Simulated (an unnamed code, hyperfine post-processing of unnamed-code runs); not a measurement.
# 7Li NMR of paramagnetic LiVP2O7, part 2 of 2

Aim: the shifts that the unpaired electrons of V give to the NMR lines of 7Li, 31P and 17O in LiVP2O7 at 340 K.

DFT, PBEsol+U, plane-wave PAW, default files, collinear spin, scalar-relativistic.

So far. Step 2 (Saturated spin state): Spin density in the bc plane at fractional x = 0.290, with atoms of V and P and O and Li within 0.2 Å of it.

### Step 3. Spin flips

Above the ordering point the moments are not free: their couplings set the Weiss constant, which scales every shift. Reversing one ion measures these couplings, and shows at once how much of each shift that ion sends.

Input file input.yaml:

```yaml
crystal:
  lattice:
    - [4.898693, 0.0, 0.0]
    - [0.0, 8.319584, 0.0]
    - [-2.211335, 0.0, 6.691391]
  atoms:
    - { symbol: V, position: [0.709755667, 0.5001282529, 0.2259493367], spin: -1.5 }
    - { symbol: V, position: [0.290244333, 0.0001282529, 0.7740506633], spin: 1.5 }
    - { symbol: P, position: [0.7280449485, 0.2128313811, 0.5873548095] }
    - { symbol: P, position: [0.2719550515, 0.7128313811, 0.4126451905] }
    - { symbol: P, position: [0.8981309951, 0.8214145054, 0.0262162507] }
    - { symbol: P, position: [0.1018690049, 0.3214145054, 0.9737837493] }
    - { symbol: O, position: [0.4718468665, 0.167696572, 0.6543371634] }
    - { symbol: O, position: [0.6452343907, 0.2976415576, 0.3854017607] }
    - { symbol: O, position: [0.2533848524, 0.1588065844, 0.9904914675] }
    - { symbol: O, position: [0.7466151476, 0.6588065844, 0.0095085325] }
    - { symbol: O, position: [0.3547656093, 0.7976415576, 0.6145982393] }
    - { symbol: O, position: [0.5281531335, 0.667696572, 0.3456628366] }
    - { symbol: O, position: [0.1035349664, 0.8274564512, 0.9006044403] }
    - { symbol: O, position: [0.8964650336, 0.3274564512, 0.0993955597] }
    - { symbol: O, position: [0.0874597692, 0.8467663301, 0.25616314] }
    - { symbol: O, position: [0.317445885, 0.4611050161, 0.0156192572] }
    - { symbol: O, position: [0.0785624738, 0.5671101066, 0.4105666767] }
    - { symbol: O, position: [0.9214375262, 0.0671101066, 0.5894333233] }
    - { symbol: O, position: [0.9125402308, 0.3467663301, 0.74383686] }
    - { symbol: O, position: [0.682554115, 0.9611050161, 0.9843807428] }
    - { symbol: Li, position: [0.6724373, 0.1471422426, 0.1612637243] }
    - { symbol: Li, position: [0.3275627, 0.6471422426, 0.8387362757] }
magnetization:
  spin_polarized: true
kpoints:
  mp_grid: { grid: [5, 3, 4] }
scf:
  lower_state_search: "off"
  occupations: { method: fermi_dirac, width: 0.02 }
hamiltonian:
  xc: pbesol
  hubbard: [{ species: V, l: d, u_eff: 3.25 }]
output:
  efg:
    contact_densities: true
    quadrupole_moments_barn: { V: -0.052, O: -0.02558, Li: -0.0401 }
  forces: false
```

Launch:

```console
$ dft run input.yaml --threads 8 --pin off --max-ram 16384MiB --backend cpu --events-out ev --progress --plain --runs-dir out
```

Log:

```text
[a pick of lines, long numbers rounded; other set-up, energy and force rows are left out]
[...]
atom   1  V  V_zz =    -7.739407   η = 0.3041   by run symmetry: allowed   C_q = +9.7312 MHz
[...]
atom   2  V  V_zz =    -7.739408   η = 0.3041   by run symmetry: allowed   C_q = +9.7312 MHz
[...]
atom   3  P  V_zz =    +5.385007   η = 0.2380   by run symmetry: allowed
[...]
atom   4  P  V_zz =    +5.385016   η = 0.2380   by run symmetry: allowed
[...]
atom   5  P  V_zz =    +4.551409   η = 0.2704   by run symmetry: allowed
[...]
atom   6  P  V_zz =    +4.551400   η = 0.2704   by run symmetry: allowed
[...]
atom   7  O  V_zz =    +9.940137   η = 0.0702   by run symmetry: allowed   C_q = -6.1482 MHz
[...]
atom   8  O  V_zz =    +9.974111   η = 0.3563   by run symmetry: allowed   C_q = -6.1692 MHz
[...]
atom   9  O  V_zz =    +9.226447   η = 0.3900   by run symmetry: allowed   C_q = -5.7068 MHz
[...]
atom  12  O  V_zz =    +9.940141   η = 0.0702   by run symmetry: allowed   C_q = -6.1482 MHz
[...]
atom  13  O  V_zz =    +9.621167   η = 0.2023   by run symmetry: allowed   C_q = -5.9509 MHz
[...]
atom  14  O  V_zz =    +9.621166   η = 0.2023   by run symmetry: allowed   C_q = -5.9509 MHz
[...]
atom  15  O  V_zz =   +12.777397   η = 0.5461   by run symmetry: allowed   C_q = -7.9031 MHz
[...]
atom  16  O  V_zz =    +9.215807   η = 0.3940   by run symmetry: allowed   C_q = -5.7002 MHz
[...]
atom  17  O  V_zz =    +9.148066   η = 0.3474   by run symmetry: allowed   C_q = -5.6583 MHz
[...]
atom  18  O  V_zz =    +9.148081   η = 0.3474   by run symmetry: allowed   C_q = -5.6583 MHz
[...]
atom  19  O  V_zz =   +12.777393   η = 0.5461   by run symmetry: allowed   C_q = -7.9031 MHz
[...]
atom  20  O  V_zz =    +9.215798   η = 0.3940   by run symmetry: allowed   C_q = -5.7002 MHz
[...]
atom  21  Li V_zz =    +0.163415   η = 0.5976   by run symmetry: allowed   C_q = -0.1584 MHz
[...]
atom  22  Li V_zz =    +0.163415   η = 0.5976   by run symmetry: allowed   C_q = -0.1584 MHz
[...]
Occupation matrices written to <dir>
```

The job ended after 33 s (8 threads of Intel Xeon Platinum 8375C at 2.90GHz (Ice Lake), shared host; peak memory 2.4 GiB; 4.1 min of CPU time).

The parallel state has -17000.4789 eV at zero smearing. Each flip reverses one ion with all its periodic images. It gives an energy and, by half the change of the contact field, the share of that set of ions in each shift at 340 K (ppm; atoms of one site can get unlike shares):

```csv
atom reversed,energy (eV),change (meV),Li,P(1),P(2),O(1),O(2),O(3),O(4)
V1,-17000.4761,2.8,61 / 93,1450 / 3730,1970 / 3960,-2410 / 117,-1830 / -85,-585 / -7.1,-1390 / 67
```

In mean-field theory Θ = ΔE (S + 1) / (6 S k_B): Θ = 11 K. Couplings between an ion and its own images are missing, and in this cell images lie no farther than 1.2 times the shortest distance between magnetic ions, so couplings that may matter are lost and this Θ is not relied on. Θ = 0 is used for the shifts.

### Step 4. Cost against result

Spin transfer to the ligands hangs on how far the functional delocalises the open shell, so other levels show how much the fields depend on it.

Contact fields (T) with all moments parallel; times on 8 threads of Intel Xeon Platinum 8375C at 2.90GHz (Ice Lake), shared host.

```csv
level,moment (μB),time,Li,P(1),P(2),O(1),O(2),O(3)
PBEsol +U V 3.25 eV,4.00,27 s,0.0583,1.97,2.25,-0.872,-0.728,-0.225
PBEsol,4.00,17 s,0.0664,3.01,3.20,-0.602,-0.383,0.0210
PBEsol +U V 4 eV,4.00,26 s,0.0562,1.80,2.10,-0.928,-0.787,-0.276
```

### Step 5. From fields to shifts

The shift is δ = B · g μB (S + 1) / (3 k_B (T − Θ)) with g = 2; at 340 K and Θ = 0 K one tesla gives 2634 ppm. The anisotropy is a sum over point dipoles on the V ions, scaled alike; on atoms bound to V, spin in their own p shell adds an anisotropy that this leaves out.

```csv
site,nucleus,δ_iso (ppm),with the calculated Θ,reduced anisotropy (ppm),asymmetry
Li,7Li,154,159,386,0.58
P(1),31P,5180,5350,-309,0.57
P(2),31P,5930,6130,-328,0.68
O(1),17O,-2300,-2370,1210,0.09
O(2),17O,-1920,-1980,1040,0.08
O(3),17O,-592,-612,1120,0.16
O(4),17O,-1330,-1370,1100,0.21
O(5),17O,533,550,-127,0.42
O(6),17O,-162,-167,1030,0.10
O(7),17O,-1540,-1590,1270,0.13
```

The reduced anisotropy is δ_zz − δ_iso, with zz the principal value farthest from δ_iso. The Weiss constant adds its own doubt: exchange couplings from semilocal functionals with a U can miss even their sign, and a Θ lower by 100 K would lower every shift by 23 %.

7Li MAS at 7.05 T (116.7 MHz), 30 kHz, 340 K; contact and dipolar shift alone, no orbital or quadrupolar part; lines under 1.5 % of the strongest are left out. Lines of the NMR spectrum (strongest = 100):

```csv
position (ppm),label,intensity
-360.7,Li -2,2.4
-103.6,Li -1,21
153.6,Li centre,100
410.7,Li +1,16
667.8,Li +2,4.6
```

31P MAS at 7.05 T (121.6 MHz), 30 kHz, 340 K; contact and dipolar shift alone, no orbital or quadrupolar part; lines under 1.5 % of the strongest are left out. Lines of the NMR spectrum (strongest = 100):

```csv
position (ppm),label,intensity
4683.0,P(1) -2,2.8
4929.7,P(1) -1,11
5176.3,P(1) centre,100
5423.0,P(1) +1,14
5440.9,P(2) -2,3.1
5687.6,P(2) -1,13
5934.2,P(2) centre,96
6180.9,P(2) +1,16
6427.6,P(2) +2,1.9
```

### Step 6. Summary of results

| Item | Value |
| --- | --- |
| spin of V | 1.00 |
| Weiss constant, mean field (rough, not used) | 11 K |
| 7Li contact shift at 340 K, Θ = 0 K | 154 ppm |
| 31P contact shift at 340 K, Θ = 0 K | 5180, 5930 ppm |
| 17O contact shift at 340 K, Θ = 0 K | -2300, -1920, -592, -1330, 533, -162, -1540 ppm |

**Reading.** At 340 K the V moments shift 7Li on Li by 154 ppm, 31P on P(1) by 5180 ppm, 31P on P(2) by 5930 ppm, 17O on O(1) by -2300 ppm, 17O on O(2) by -1920 ppm and 17O on O(3) by -592 ppm, scaled with a pure Curie law. No measured Weiss constant is at hand, and the one from single flips is too rough to scale with, so the shifts are given for a pure Curie law; each 30 K of Θ would move them by about 9 %. The calculated Θ of 11 K would multiply them by 1.03. Over the levels shown that keep the moment, the field at Li runs from 0.0562 T (PBEsol +U V 4 eV) to 0.0664 T (PBEsol); among the sites in the table it changes sign at O(3). On O(3) the levels differ even in sign, so neither size nor sign of that shift is settled. 1 further run of this session (trial settings, or flips that did not finish) is not shown. All this holds only well above the ordering temperature and the strongest exchange, neither of which is computed. The orbital (chemical) shift and the pseudocontact shift from g anisotropy are not included. The moment is taken as spin only; V in this state can carry an orbital part, which tends to lower the real effective moment. For anions bound to the magnetic ion the point-dipole anisotropy lacks the spin in their own p orbitals, and their lines are broad and relax fast. On O(4) and O(6) total and valence fields differ by over a quarter of the total (by up to 2.1 times the total); that core part hangs on the functional and on the program's treatment of the cores, and where it exceeds the total neither size nor sign of the shift is settled. The dipole sum is for a spherical crystallite; bulk susceptibility, which broadens real lines, and quadrupolar couplings are left out.

[Logs are printed without paths, hosts, clocks, repeated set-up lines and the standing remarks that a program may print on its own settings, such as how far it seeks lower states.]

[Hosts, paths, dates, database ids (printed as entryN), source tags and the programs' standing remarks are cut or masked in the printed files.]
